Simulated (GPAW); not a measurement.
# SiS2 (I-42d): the Si K absorption edge

Aim: the near-edge shape at the Si K edge of SiS2 (I-42d), and what the core hole does to it.

Method: X-ray absorption from dipole matrix elements to empty bands, plane-wave PAW LDA, in GPAW 26.7.0.

This is a report of a sequence of runs, with most program output left out.

## 1. The starting structure

Symmetry: I-42d, No. 122, tetragonal system. Conventional cell: a = 5.420 Å, b = 5.420 Å, c = 8.718 Å, α = 90.00°, β = 90.00°, γ = 90.00°. Nearest to S lie 2 Si at 2.13 Å. Si has 4 S at 2.13 Å nearest. Farther neighbours and most contacts between anions are not listed.

Coordinates:

```cif
data_structure
_symmetry_space_group_name_H-M 'I-42d'
_symmetry_Int_Tables_number 122
_cell_length_a 5.4200
_cell_length_b 5.4200
_cell_length_c 8.7180
_cell_angle_alpha 90.000
_cell_angle_beta 90.000
_cell_angle_gamma 90.000
_cell_volume 256.10
loop_
_atom_site_label
_atom_site_type_symbol
_atom_site_symmetry_multiplicity
_atom_site_Wyckoff_symbol
_atom_site_fract_x
_atom_site_fract_y
_atom_site_fract_z
_atom_site_occupancy
S1 S 8 d 0.25000 0.72720 0.37500 1
Si1 Si 4 a 0.00000 0.50000 0.25000 1
```

## 2. Ground state of the crystal

A plain self-consistent run shows whether there is a gap, which decides the set-up of the core-hole run.

Input file scf.py:

```python
import numpy as np
from ase import Atoms
from ase.parallel import parprint, paropen
from gpaw import GPAW, PW, FermiDirac, Mixer, MixerDif, setup_paths
from gpaw.test import gen
setup_paths.insert(0, '.')
gen('Si', name='nch1s', xcname='LDA', corehole=(1, 0, 0), write_xml=True)
from gpaw.mpi import world
world.barrier()

atoms = Atoms('S4Si2',
    cell=[[-2.71, 2.71, 4.359],
     [2.71, -2.71, 4.359],
     [2.71, 2.71, -4.359]],
    scaled_positions=[[0.1022, 0.625, 0.9772],
     [0.875, 0.8978, 0.5228],
     [0.6478, 0.125, 0.0228],
     [0.375, 0.3522, 0.4772],
     [0.75, 0.25, 0.5],
     [0, 0, 0]],
    pbc=True)
atoms.calc = calc = GPAW(legacy_gpaw=True, mode=PW(430), xc='LDA', setups={4: 'nch1s'},
    kpts={'size': (7, 7, 7), 'gamma': True}, occupations=FermiDirac(0.05),
    charge=0, mixer=Mixer(0.1, 5, 50), maxiter=150,
    convergence={'density': 0.0001}, txt='scf.txt')
energy = atoms.get_potential_energy() + calc.get_reference_energy()
ef = calc.get_fermi_level()
out = dict(energy=energy, fermi=ef, forces=atoms.get_forces().tolist())
parprint(f'all-electron energy {energy:.4f} eV, Fermi level {ef:.4f} eV')
ev = np.array([[calc.get_eigenvalues(k, s) for k in range(len(calc.get_ibz_k_points()))] for s in range(calc.get_number_of_spins())])
out['homo'], out['lumo'], out['counts'] = ev[ev < ef].max(), ev[ev > ef].min(), sorted(set((ev < ef).sum((0, 2)).tolist()))
out['filled'] = (ev[:, 0] < ef).sum(1).tolist()
import json
with paropen('out.json', 'w') as f:
    json.dump(out, f)
```

The run is started by

```bash
$ OMP_NUM_THREADS=1 mpirun -n 4 gpaw python scf.py
```

Wall time 19 s (4 MPI ranks of Arm Neoverse V1, shared host); peak memory 0.21 GiB.

The mesh shows a gap of 2.81 eV, so the hole is first treated in a charged cell, without the excited electron.

## 3. Spectrum without a core hole, Si atom 5

This cheap baseline ignores the attraction of the hole: it shows the absorber's empty states as they are in the ground state. The data set with a hole of occupation 0 only carries the core orbital.

The absorber has 4 S at 2.13 Å (distorted tetrahedral, site symmetry -4).

Input file xas.py:

```python
import numpy as np
from ase import Atoms
from ase.parallel import parprint, paropen
from gpaw import GPAW, PW, FermiDirac, Mixer, MixerDif, setup_paths
from gpaw.test import gen
setup_paths.insert(0, '.')
gen('Si', name='nch1s', xcname='LDA', corehole=(1, 0, 0), write_xml=True)
from gpaw.mpi import world
world.barrier()

atoms = Atoms('S4Si2',
    cell=[[-2.71, 2.71, 4.359],
     [2.71, -2.71, 4.359],
     [2.71, 2.71, -4.359]],
    scaled_positions=[[0.1022, 0.625, 0.9772],
     [0.875, 0.8978, 0.5228],
     [0.6478, 0.125, 0.0228],
     [0.375, 0.3522, 0.4772],
     [0.75, 0.25, 0.5],
     [0, 0, 0]],
    pbc=True)
atoms.calc = calc = GPAW(legacy_gpaw=True, mode=PW(430), xc='LDA', setups={4: 'nch1s'},
    kpts={'size': (7, 7, 7), 'gamma': True}, occupations=FermiDirac(0.02),
    charge=0, mixer=Mixer(0.1, 5, 50), maxiter=150,
    convergence={'density': 0.0001}, txt='scf.txt')
energy = atoms.get_potential_energy() + calc.get_reference_energy()
ef = calc.get_fermi_level()
out = dict(energy=energy, fermi=ef, forces=atoms.get_forces().tolist())
parprint(f'all-electron energy {energy:.4f} eV, Fermi level {ef:.4f} eV')
ev = np.array([[calc.get_eigenvalues(k, s) for k in range(len(calc.get_ibz_k_points()))] for s in range(calc.get_number_of_spins())])
out['homo'], out['lumo'], out['counts'] = ev[ev < ef].max(), ev[ev > ef].min(), sorted(set((ev < ef).sum((0, 2)).tolist()))
out['filled'] = (ev[:, 0] < ef).sum(1).tolist()

from ase.units import Ha
from gpaw.xas import dipole_matrix_elements
nb = int(calc.get_number_of_electrons() / 2) + 79
top, nb = nb, nb + 8 + nb // 12
nscf = calc.fixed_density(kpts={'size': (4, 4, 4), 'gamma': True}, nbands=nb,
    convergence={'bands': top, 'eigenstates': 1e-5}, maxiter=60, txt='nscf.txt')
cell = atoms.cell.array
ops = [cell.T @ U.T @ np.linalg.inv(cell.T) for U in nscf.wfs.kd.symmetry.op_scc]
filled = [16]  # bands filled in the ground state, by spin
E = np.arange(-25, 34, 0.1)
fwhm = np.interp(E, [4, 25], [0.9, 3.5])
Y, X, zero, highest = 0, 0, 1e9, 1e9
for spin in range(nscf.get_number_of_spins()):
    wfs = nscf.wfs
    A = dipole_matrix_elements(wfs.setups[4])
    eps = np.zeros((wfs.kd.nibzkpts, nb))
    d = np.zeros((3, A.shape[1], wfs.kd.nibzkpts, nb), complex)
    for kpt in wfs.kpt_u:
        if kpt.s == spin and 4 in kpt.P_ani:
            eps[kpt.k] = kpt.eps_n * Ha
            d[:, :, kpt.k] = (kpt.weight * wfs.nspins / 2) ** 0.5 * np.inner(A, kpt.P_ani[4])
    world.sum(eps)
    world.sum(d)
    T = np.einsum('amkn,bmkn->abkn', d, d.conj()).real
    T = sum(np.einsum('ai,ijkn,bj->abkn', R, T, R) for R in ops) / len(ops)
    empty = np.ones_like(eps, bool) & (np.arange(nb) >= filled[spin])
    zero, highest = min(zero, eps[empty].min()), min(highest, eps[:, top - 1].min())
    lines = [(eps, T, empty)] if spin == 0 else lines + [(eps, T, empty)]
for eps, T, empty in lines:
    f = np.einsum('aakn->akn', T).reshape(3, -1)
    x = eps.ravel() - zero
    w = np.interp(x, E, fwhm) / 2.35482
    g = np.exp(-0.5 * ((E[:, None] - x) / w) ** 2) / (w * (2 * np.pi) ** 0.5)
    Y = Y + (f * empty.ravel()) @ g.T
    X = X + (f * ~empty.ravel()) @ g.T
out.update(E=E.round(2).tolist(), xas=Y.tolist(), xes=X.tolist(), zero=zero, valid=highest - zero, nk=len(eps), nb=nb)
for i in range(0, len(E), 10):
    parprint(f'{E[i]:7.2f}', *(f'{v:10.3e}' for v in Y[:, i]))
import json
with paropen('out.json', 'w') as f:
    json.dump(out, f)
```

The run is started by

```bash
$ OMP_NUM_THREADS=1 mpirun -n 4 gpaw python xas.py
```

The job ended after 44 s (4 MPI ranks; peak memory 0.26 GiB; 2.9 min of CPU time).

The Si K spectrum, Si atom 5, no core hole (energy from the lowest empty level; intensity scaled to a mean of 1 over the first 20 eV; polarised curves are means over the symmetry-equivalent atoms):

```tsv
E (eV)	isotropic	ε ⊥ c	ε ∥ c
-2.0	0.00	0.00	0.00
-1.4	0.00	0.00	0.00
-0.8	0.00	0.00	0.00
-0.2	0.05	0.04	0.06
0.4	0.46	0.47	0.44
1.0	1.05	1.06	1.01
1.6	1.52	1.42	1.71
2.2	1.80	1.68	2.04
2.8	2.02	1.65	2.78
3.4	1.91	1.39	2.95
4.0	1.49	1.56	1.35
4.6	1.19	1.44	0.70
5.2	0.87	1.04	0.53
5.8	0.69	0.84	0.39
6.4	0.68	0.81	0.42
7.0	0.81	0.93	0.56
7.6	0.84	0.96	0.61
8.2	0.84	0.89	0.73
8.8	0.87	0.89	0.84
9.4	0.86	0.91	0.76
10.0	0.88	0.93	0.77
10.6	0.94	0.96	0.91
11.2	0.96	0.92	1.03
11.8	0.94	0.85	1.11
12.4	0.92	0.81	1.14
13.0	0.91	0.79	1.15
13.6	0.90	0.81	1.08
14.2	0.88	0.85	0.93
14.8	0.86	0.89	0.79
15.4	0.86	0.93	0.73
16.0	0.87	0.94	0.73
16.6	0.88	0.93	0.77
17.2	0.88	0.90	0.83
17.8	0.88	0.87	0.88
18.4	0.88	0.86	0.92
19.0	0.88	0.85	0.93
19.6	0.89	0.86	0.95
20.2	0.90	0.87	0.96
20.8	0.91	0.89	0.95
21.4	0.90	0.90	0.91
22.0	0.88	0.90	0.85
22.6	0.85	0.89	0.78
23.2	0.82	0.87	0.71
23.8	0.79	0.86	0.65
24.4	0.78	0.86	0.61
25.0	0.77	0.87	0.58
25.6	0.77	0.87	0.57
26.2	0.76	0.86	0.58
26.8	0.75	0.83	0.60
27.4	0.74	0.79	0.63
28.0	0.73	0.76	0.67
28.6	0.72	0.73	0.70
29.2	0.71	0.71	0.73
29.8	0.71	0.69	0.76
```

Main maxima below 24 eV (height): 3.0 eV (2.06), 11.0 eV (0.96) and 20.9 eV (0.91). A K edge sees empty p states on the absorber.

The same matrix elements for filled bands give the Si K emission of Si atom 5 (ground-state approximation; energy from the lowest empty level, largest value 1):

```tsv
E (eV)	emission
-24.00	0.00
-23.25	0.00
-22.50	0.00
-21.75	0.00
-21.00	0.00
-20.25	0.00
-19.50	0.00
-18.75	0.00
-18.00	0.00
-17.25	0.00
-16.50	0.03
-15.75	0.08
-15.00	0.31
-14.25	0.21
-13.50	0.01
-12.75	0.00
-12.00	0.00
-11.25	0.01
-10.50	0.08
-9.75	0.11
-9.00	0.19
-8.25	0.23
-7.50	0.80
-6.75	0.81
-6.00	0.61
-5.25	0.74
-4.50	0.57
-3.75	0.24
-3.00	0.12
-2.25	0.01
-1.50	0.00
-0.75	0.00
0.00	0.00
0.75	0.00
1.50	0.00
2.25	0.00
3.00	0.00
```

Emission maxima: -14.8 eV (0.37), -7.2 eV (1.00) and -5.0 eV (0.75).

## 4. Supercell without a hole, the energy reference

The photon energy needs a difference of total energies, so the cell and mesh of the coming hole run are first run without a hole.

scf.py: that of step 2 with these lines changed.

```diff
@@ -10,15 +10,33 @@
 
-atoms = Atoms('S4Si2',
-    cell=[[-2.71, 2.71, 4.359],
-     [2.71, -2.71, 4.359],
-     [2.71, 2.71, -4.359]],
-    scaled_positions=[[0.1022, 0.625, 0.9772],
-     [0.875, 0.8978, 0.5228],
-     [0.6478, 0.125, 0.0228],
-     [0.375, 0.3522, 0.4772],
-     [0.75, 0.25, 0.5],
-     [0, 0, 0]],
+atoms = Atoms('S16Si8',
+    cell=[[5.42, -5.42, 0],
+     [5.42, 5.42, 0],
+     [0, 0, 8.718]],
+    scaled_positions=[[0.2614, 0.4886, 0.875],
+     [0.7614, 0.4886, 0.375],
+     [0.7614, 0.9886, 0.875],
+     [0.2614, 0.9886, 0.375],
+     [0.0114, 0.2614, 0.625],
+     [0.5114, 0.2614, 0.125],
+     [0.5114, 0.7614, 0.625],
+     [0.0114, 0.7614, 0.125],
+     [0.7386, 0.0114, 0.375],
+     [0.2386, 0.0114, 0.875],
+     [0.2386, 0.5114, 0.375],
+     [0.7386, 0.5114, 0.875],
+     [0.9886, 0.2386, 0.125],
+     [0.4886, 0.2386, 0.625],
+     [0.4886, 0.7386, 0.125],
+     [0.9886, 0.7386, 0.625],
+     [0.75, 0.25, 0.25],
+     [0.25, 0.25, 0.75],
+     [0.25, 0.75, 0.25],
+     [0.75, 0.75, 0.75],
+     [0, 0, 0],
+     [0.5, 0, 0.5],
+     [0.5, 0.5, 0],
+     [0, 0.5, 0.5]],
     pbc=True)
-atoms.calc = calc = GPAW(legacy_gpaw=True, mode=PW(430), xc='LDA', setups={4: 'nch1s'},
-    kpts={'size': (7, 7, 7), 'gamma': True}, occupations=FermiDirac(0.05),
+atoms.calc = calc = GPAW(legacy_gpaw=True, mode=PW(430), xc='LDA', setups={16: 'nch1s'},
+    kpts={'size': (2, 2, 2), 'gamma': True}, occupations=FermiDirac(0.02),
     charge=0, mixer=Mixer(0.1, 5, 50), maxiter=150,
```

The run is started by

```bash
$ OMP_NUM_THREADS=1 mpirun -n 4 gpaw python scf.py
```

Wall time 63 s (4 MPI ranks); peak memory 0.41 GiB; 4.2 min of CPU time.

Reference energy: -236200.337 eV with the cores included.

## 5. Spectrum with FCH, Si atom 5

The holes are 7.7 Å apart. In GPAW the data set carries the hole's charge, so charge=0 means a charged cell and charge=-1 a neutral one. The excited electron is left out and a uniform background balances the charge. After the field has converged, empty bands are computed with the density fixed and the dipole matrix elements are summed.

xas.py: that of step 3 with these lines changed.

```diff
@@ -6,3 +6,3 @@
 setup_paths.insert(0, '.')
-gen('Si', name='nch1s', xcname='LDA', corehole=(1, 0, 0), write_xml=True)
+gen('Si', name='fch1s', xcname='LDA', corehole=(1, 0, 1), write_xml=True)
 from gpaw.mpi import world
@@ -10,15 +10,33 @@
 
-atoms = Atoms('S4Si2',
-    cell=[[-2.71, 2.71, 4.359],
-     [2.71, -2.71, 4.359],
-     [2.71, 2.71, -4.359]],
-    scaled_positions=[[0.1022, 0.625, 0.9772],
-     [0.875, 0.8978, 0.5228],
-     [0.6478, 0.125, 0.0228],
-     [0.375, 0.3522, 0.4772],
-     [0.75, 0.25, 0.5],
-     [0, 0, 0]],
+atoms = Atoms('S16Si8',
+    cell=[[5.42, -5.42, 0],
+     [5.42, 5.42, 0],
+     [0, 0, 8.718]],
+    scaled_positions=[[0.2614, 0.4886, 0.875],
+     [0.7614, 0.4886, 0.375],
+     [0.7614, 0.9886, 0.875],
+     [0.2614, 0.9886, 0.375],
+     [0.0114, 0.2614, 0.625],
+     [0.5114, 0.2614, 0.125],
+     [0.5114, 0.7614, 0.625],
+     [0.0114, 0.7614, 0.125],
+     [0.7386, 0.0114, 0.375],
+     [0.2386, 0.0114, 0.875],
+     [0.2386, 0.5114, 0.375],
+     [0.7386, 0.5114, 0.875],
+     [0.9886, 0.2386, 0.125],
+     [0.4886, 0.2386, 0.625],
+     [0.4886, 0.7386, 0.125],
+     [0.9886, 0.7386, 0.625],
+     [0.75, 0.25, 0.25],
+     [0.25, 0.25, 0.75],
+     [0.25, 0.75, 0.25],
+     [0.75, 0.75, 0.75],
+     [0, 0, 0],
+     [0.5, 0, 0.5],
+     [0.5, 0.5, 0],
+     [0, 0.5, 0.5]],
     pbc=True)
-atoms.calc = calc = GPAW(legacy_gpaw=True, mode=PW(430), xc='LDA', setups={4: 'nch1s'},
-    kpts={'size': (7, 7, 7), 'gamma': True}, occupations=FermiDirac(0.02),
+atoms.calc = calc = GPAW(legacy_gpaw=True, mode=PW(430), xc='LDA', setups={16: 'fch1s'},
+    kpts={'size': (2, 2, 2), 'gamma': True}, occupations=FermiDirac(0.02),
     charge=0, mixer=Mixer(0.1, 5, 50), maxiter=150,
@@ -35,5 +53,5 @@
 from gpaw.xas import dipole_matrix_elements
-nb = int(calc.get_number_of_electrons() / 2) + 79
+nb = int(calc.get_number_of_electrons() / 2) + 306
 top, nb = nb, nb + 8 + nb // 12
-nscf = calc.fixed_density(kpts={'size': (4, 4, 4), 'gamma': True}, nbands=nb,
+nscf = calc.fixed_density(kpts={'size': (2, 2, 2), 'gamma': True}, nbands=nb,
     convergence={'bands': top, 'eigenstates': 1e-5}, maxiter=60, txt='nscf.txt')
@@ -41,4 +59,4 @@
 ops = [cell.T @ U.T @ np.linalg.inv(cell.T) for U in nscf.wfs.kd.symmetry.op_scc]
-filled = [16]  # bands filled in the ground state, by spin
-E = np.arange(-25, 34, 0.1)
+filled = [64]  # bands filled in the ground state, by spin
+E = np.arange(-6, 34, 0.1)
 fwhm = np.interp(E, [4, 25], [0.9, 3.5])
@@ -47,3 +65,3 @@
     wfs = nscf.wfs
-    A = dipole_matrix_elements(wfs.setups[4])
+    A = dipole_matrix_elements(wfs.setups[16])
     eps = np.zeros((wfs.kd.nibzkpts, nb))
@@ -51,5 +69,5 @@
     for kpt in wfs.kpt_u:
-        if kpt.s == spin and 4 in kpt.P_ani:
+        if kpt.s == spin and 16 in kpt.P_ani:
             eps[kpt.k] = kpt.eps_n * Ha
-            d[:, :, kpt.k] = (kpt.weight * wfs.nspins / 2) ** 0.5 * np.inner(A, kpt.P_ani[4])
+            d[:, :, kpt.k] = (kpt.weight * wfs.nspins / 2) ** 0.5 * np.inner(A, kpt.P_ani[16])
     world.sum(eps)
```

The run is started by

```bash
$ OMP_NUM_THREADS=1 mpirun -n 4 gpaw python xas.py
```

The job ended after 8.5 min (4 MPI ranks; peak memory 0.81 GiB).

The Si K spectrum, Si atom 5, full core hole (charged cell) (energy from the lowest empty level; intensity scaled to a mean of 1 over the first 20 eV; polarised curves are means over the symmetry-equivalent atoms):

```tsv
E (eV)	isotropic	ε ⊥ c	ε ∥ c
-2.0	0.00	0.00	0.00
-1.5	0.00	0.00	0.00
-1.0	0.00	0.00	0.00
-0.5	0.02	0.00	0.06
0.0	0.31	0.15	0.63
0.5	2.11	1.85	2.64
1.0	4.63	4.53	4.83
1.5	3.04	2.76	3.59
2.0	1.77	1.70	1.91
2.5	1.49	1.53	1.40
3.0	1.29	1.36	1.14
3.5	1.23	1.19	1.33
4.0	0.95	1.04	0.77
4.5	0.80	1.06	0.27
5.0	0.65	0.85	0.23
5.5	0.52	0.64	0.28
6.0	0.50	0.58	0.32
6.5	0.52	0.61	0.33
7.0	0.62	0.71	0.43
7.5	0.76	0.84	0.60
8.0	0.84	0.92	0.67
8.5	0.79	0.84	0.68
9.0	0.72	0.73	0.70
9.5	0.73	0.72	0.75
10.0	0.81	0.76	0.93
10.5	0.89	0.78	1.11
11.0	0.90	0.79	1.11
11.5	0.86	0.80	0.99
12.0	0.82	0.77	0.92
12.5	0.77	0.71	0.89
13.0	0.73	0.67	0.85
13.5	0.71	0.67	0.77
14.0	0.71	0.72	0.70
14.5	0.73	0.77	0.65
15.0	0.74	0.79	0.65
15.5	0.75	0.79	0.66
16.0	0.75	0.78	0.69
16.5	0.75	0.77	0.71
17.0	0.75	0.76	0.72
17.5	0.74	0.76	0.71
18.0	0.74	0.75	0.70
18.5	0.74	0.76	0.70
19.0	0.74	0.77	0.70
19.5	0.75	0.77	0.71
20.0	0.75	0.76	0.73
20.5	0.74	0.74	0.74
21.0	0.72	0.71	0.73
21.5	0.70	0.69	0.71
22.0	0.67	0.67	0.68
22.5	0.66	0.67	0.64
23.0	0.65	0.67	0.60
23.5	0.64	0.68	0.57
24.0	0.64	0.69	0.55
24.5	0.65	0.70	0.53
25.0	0.65	0.71	0.51
25.5	0.64	0.71	0.50
26.0	0.63	0.69	0.49
26.5	0.61	0.66	0.49
27.0	0.58	0.62	0.49
27.5	0.56	0.58	0.50
28.0	0.54	0.54	0.52
28.5	0.53	0.51	0.55
29.0	0.52	0.50	0.58
29.5	0.53	0.49	0.62
30.0	0.54	0.48	0.66
```

Main maxima below 24 eV (height): 1.0 eV (4.63), 8.0 eV (0.84) and 10.8 eV (0.90). 

The hole costs E(hole) − E(ground) = 1840.87 eV, and the lowest empty level of the hole cell on the spectrum's mesh lies at 5.24 eV, which puts the zero at 1846.11 eV. One term is added: -14.86 eV, since the hole is spin-paired here and a spin-polarised one costs that much less in the free atom (computed apart). The photon energy is then 1831.25 eV. The tabulated edge of the element is 1839 eV. The functional and the charged cell's background leave an error in such absolute values: in the free atom LDA prices this hole 7.8 eV below PBE (computed apart), and PBE is itself good to a few eV.

## 6. Spectrum with XCH, Si atom 5

The holes are 7.7 Å apart. In GPAW the data set carries the hole's charge, so charge=0 means a charged cell and charge=-1 a neutral one. The excited electron is kept in the cell, where it fills the lowest empty states and screens the hole. After the field has converged, empty bands are computed with the density fixed and the dipole matrix elements are summed.

Changed against the first core-hole run: core hole to XCH, with the smearing that suits a partly filled band.

xas.py: that of step 5 with these lines changed.

```diff
@@ -40,4 +40,4 @@
 atoms.calc = calc = GPAW(legacy_gpaw=True, mode=PW(430), xc='LDA', setups={16: 'fch1s'},
-    kpts={'size': (2, 2, 2), 'gamma': True}, occupations=FermiDirac(0.02),
-    charge=0, mixer=Mixer(0.1, 5, 50), maxiter=150,
+    kpts={'size': (2, 2, 2), 'gamma': True}, occupations=FermiDirac(0.04),
+    charge=-1, mixer=Mixer(0.1, 5, 50), maxiter=150,
     convergence={'density': 0.0001}, txt='scf.txt')
```

The job ended after 8.7 min (4 MPI ranks; peak memory 0.81 GiB; 35 min of CPU time).

```tsv
E (eV)	first run	this run
-2.0	0.00	0.00
-1.0	0.00	0.00
0.0	0.31	0.37
1.0	4.63	3.66
2.0	1.77	2.15
3.0	1.29	1.49
4.0	0.95	0.96
5.0	0.65	0.62
6.0	0.50	0.52
7.0	0.62	0.70
8.0	0.84	0.82
9.0	0.72	0.71
10.0	0.81	0.88
11.0	0.90	0.91
12.0	0.82	0.80
13.0	0.73	0.71
14.0	0.71	0.73
15.0	0.74	0.75
16.0	0.75	0.76
17.0	0.75	0.76
18.0	0.74	0.75
19.0	0.74	0.76
20.0	0.75	0.75
21.0	0.72	0.72
22.0	0.67	0.67
23.0	0.65	0.65
24.0	0.64	0.65
25.0	0.65	0.66
26.0	0.63	0.63
27.0	0.58	0.59
28.0	0.54	0.55
29.0	0.52	0.54
30.0	0.54	0.56
```

The scaled spectrum changes by 14 % r.m.s. The highest intensity below 16 eV goes from 1.0 eV (4.63) to 1.0 eV (3.66).

The photon energy of the zero moves by +0.32 eV.

## 7. With and without the hole

Both curves are counted from their own zero, so only the shift of weight within the empty states shows.

```tsv
E (eV)	no hole	FCH
-2.0	0.00	0.00
-1.0	0.00	0.00
0.0	0.12	0.31
1.0	1.05	4.63
2.0	1.75	1.77
3.0	2.06	1.29
4.0	1.49	0.95
5.0	0.95	0.65
6.0	0.67	0.50
7.0	0.81	0.62
8.0	0.84	0.84
9.0	0.87	0.72
10.0	0.88	0.81
11.0	0.96	0.90
12.0	0.93	0.82
13.0	0.91	0.73
14.0	0.89	0.71
15.0	0.86	0.74
16.0	0.87	0.75
17.0	0.88	0.75
18.0	0.88	0.74
19.0	0.88	0.74
20.0	0.90	0.75
21.0	0.91	0.72
22.0	0.88	0.67
23.0	0.83	0.65
24.0	0.79	0.64
25.0	0.77	0.65
26.0	0.76	0.63
27.0	0.75	0.58
28.0	0.73	0.54
29.0	0.72	0.52
30.0	0.72	0.54
```

With each curve scaled to its own mean, the area from −2 to 6 eV with the hole is 9.5 against 7.8, and the centre of weight from −1 to 20 eV moves by -1.3 eV: the hole pulls the absorber's empty states down.

## 8. Summary of results

- absorber and edge: Si K, atom 5 of the ground-state input (counted from 1)
- surroundings: 4 S at 2.13 Å (distorted tetrahedral, site symmetry -4)
- highest intensity below 16 eV: 1.0 eV above the zero, height 4.63
- photon energy of the zero, with the added terms: 1831.2 eV (raw 1846.1 eV; LDA puts this hole about 8 eV below PBE, itself good to a few eV)

In words: The Si K edge of atom 5, with 4 S at 2.13 Å (distorted tetrahedral, site symmetry -4), has its highest intensity of the first 16 eV at 1.0 eV above the zero, near 1832 eV in photon energy (LDA puts this hole about 8 eV below PBE, itself good to a few eV), 4.6 times the mean level of the first 20 eV (Gaussian full width 0.9 eV up to 4 eV, rising linearly to 3.5 eV at 25 eV). With each curve scaled to its own mean, the area from −2 to 6 eV with the hole is 9.5 against 7.8, and the centre of weight from −1 to 20 eV moves by -1.3 eV: the hole pulls the absorber's empty states down. Changing the core hole to XCH alters the shape by 14 % r.m.s., a modest effect on the whole. At the Si K edge of atom 5 polarisation matters most near 1.5 eV, where the curves differ by 0.8 on this scale. The mesh is coarse (0.41 Å⁻¹ between points), so small maxima may be mesh ripples. The structure is a published determination, not relaxed.

[Logs are printed without paths, hosts, clocks, repeated set-up lines and the standing remarks that a program may print on its own settings, such as how far it seeks lower states.]

[Hosts, paths, dates, database ids (printed as entryN), source tags and the programs' standing remarks are cut or masked in the printed files.]

[Lists of maxima count a maximum above −3 eV only where it reaches 4 % of the highest in the window and stands out from its surroundings by 2 % of it (1.5 % where it reaches 55 %); shoulders and weaker maxima are passed over, and of the rest the first, up to two pre-edge ones and the few strongest are named.]
